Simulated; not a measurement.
Entries from a set of simulations; values are calculated unless marked as measured.

```
! title: Cs2NaScF6: spectral function in the small cell's zone
! method: DFT, LDA, plane-wave PAW, default files, scalar-relativistic
! program: unnamed code
! settings: cutoff 420 eV, 6×6×6 k-mesh, Fermi-Dirac occupations, smearing width 0.02 eV, photon energies (21.2, 60, 1486.7, 5950) eV, gaussian fwhm 0.45 eV, lorentzian fwhm at zero 0.05 eV, lorentzian slope 0.03 eV per eV, sample temperature 77 K, light linear, analyser angle 54.7 deg from the beam (unpolarised) or the polarisation (linear), emission gaussian fwhm 0.3 eV, DOS k mesh 8×8×8, DOS method tetrahedron, spectral half width 0.15 eV, supercell matrix ([0, 1, 1], [1, 0, 1], [1, 1, 0]), primitive lattice ([4.496448, 0.0, 0.0], [0.0, 4.496448, 0.0], [0.0, 0.0, 4.496448]) Å, paw
! cost: 1 run, 10 s in all on 4 threads of Intel Xeon Platinum 8488C (Sapphire Rapids), shared host (the runs of this entry)
! notes: Spin–orbit coupling is left out, which matters for the heavy atoms here. Semilocal Kohn–Sham gaps are too small.
! least gap of the main run, on its meshes and path: 6.77 eV
! valence top among the solved points: 0.00 eV, weight 0.87 at (0.50, 0.50, 0.50) of the small cell's zone
! conduction bottom among the solved points: 6.77 eV, weight 0.53 at (0.00, 0.00, 0.00) of the small cell's zone
! weight of the stored levels near the edges (6 eV each way at most) held by levels of under half a state: 17 %, in 10.3 levels a point
! strongest listed peak within 13 eV of the zero, at 1486.7 eV: 4.0 eV binding, mostly Cs 5p
! strongest listed peak within 13 eV of the zero, at 21.2 eV: 4.0 eV binding, mostly Cs 5p
! Sc 3d centre of the filled part: -4.58 eV (1.4 states an atom)
CELL_PARAMETERS angstrom
0.00000 4.49645 4.49645
4.49645 0.00000 4.49645
4.49645 4.49645 0.00000
ATOMIC_POSITIONS crystal
Cs 0.25000 0.25000 0.25000
Cs 0.75000 0.75000 0.75000
Sc 0.00000 0.00000 0.00000
Na 0.50000 0.50000 0.50000
F 0.77144 0.77144 0.22856
F 0.77144 0.22856 0.77144
F 0.22856 0.77144 0.22856
F 0.22856 0.77144 0.77144
F 0.22856 0.22856 0.77144
F 0.77144 0.22856 0.22856
```

[Logs are printed without paths, hosts, clocks, repeated set-up lines and the standing remarks that a program may print on its own settings, such as how far it seeks lower states.]

[Hosts, paths, dates, database ids (printed as entryN), source tags and the programs' standing remarks are cut or masked in the printed files.]

[Maps of the electrostatic potential energy from the program leave out the sawtooth potential of an applied field or a dipole correction, so their vacuum need not be flat; work functions include it.]
